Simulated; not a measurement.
Computed results, one entry a study.

### Monolayer T-CdCl2, strain +4 %: surface electronic structure

The cell holds 3 atoms: 2 Cl and 1 Cd. Cell: a = 4.004 Å, b = 4.004 Å, c = 17.910 Å, α = 90.0°, β = 90.0°, γ = 120.0°. It derives from CdCl2. How the cell was made: sheets cut from a layered crystal; 1 sheet; biaxial strain (%): 4.; then relaxed. Regions: L1, 1 atom (1 Cl); L2, 1 atom (1 Cd); L3, 1 atom (1 Cl). Vacuum lies along c.

```xyz
3
Lattice="4.0040 0.0000 0.0000 -2.0020 3.4676 0.0000 0.0000 0.0000 17.9100" Properties=species:S:1:pos:R:3
Cl    0.0000    2.3117   10.2832
Cd    2.0020    1.1559    8.9550
Cl    0.0000    0.0000    7.6268
```

```yaml
method: DFT, PBEsol, plane-wave PAW, scalar-relativistic; PAW set soft_1
program: unnamed code
settings_of_one_run: cutoff 420 eV, 6×6×1 k-mesh, Fermi-Dirac occupations, smearing width 0.02 eV, photon energies (21.2, 150, 600, 1486.7, 5414.7) eV, gaussian fwhm 0.3 eV, lorentzian fwhm at zero 0.05 eV, lorentzian slope 0.05 eV per eV, sample temperature 77 K, light linear, emission gaussian fwhm 0.5 eV, emission angle 45 deg from the normal, DOS method Gaussian, spectral half width 0.08 eV, supercell matrix ([1, 0, 0], [0, 1, 0], [0, 0, 1]), primitive lattice ([4.004, 0.0, 0.0], [-2.002, 3.467566, 0.0], [0.0, 0.0, 17.91]) Å, paw, PAW set soft 1
cost: 2 runs, 5 s in all on 4 threads of Arm Neoverse V2, shared host (the runs of this entry)
notes: The program’s warnings: xc potential rough in thin density. Spin–orbit coupling is left out, which matters for the heavy atoms here. The affinity uses the Kohn–Sham gap, which is too small, so the true affinity is lower and the true ionisation potential usually higher.
ionisation_potential: 8.01 eV
electron_affinity_kohn_sham: 4.26 eV
```

The valence top of monolayer T-CdCl2, strain +4 % lies 8.01 eV below the vacuum and the lowest empty level 4.26 eV. The gap on the path is indirect, from a point between Γ and M to Γ.

[Logs are printed without paths, hosts, clocks, repeated set-up lines and the standing remarks that a program may print on its own settings, such as how far it seeks lower states.]

[Hosts, paths, dates, database ids (printed as entryN), source tags and the programs' standing remarks are cut or masked in the printed files.]

[Maps of the electrostatic potential energy from the program leave out the sawtooth potential of an applied field or a dipole correction, so their vacuum need not be flat; work functions include it.]
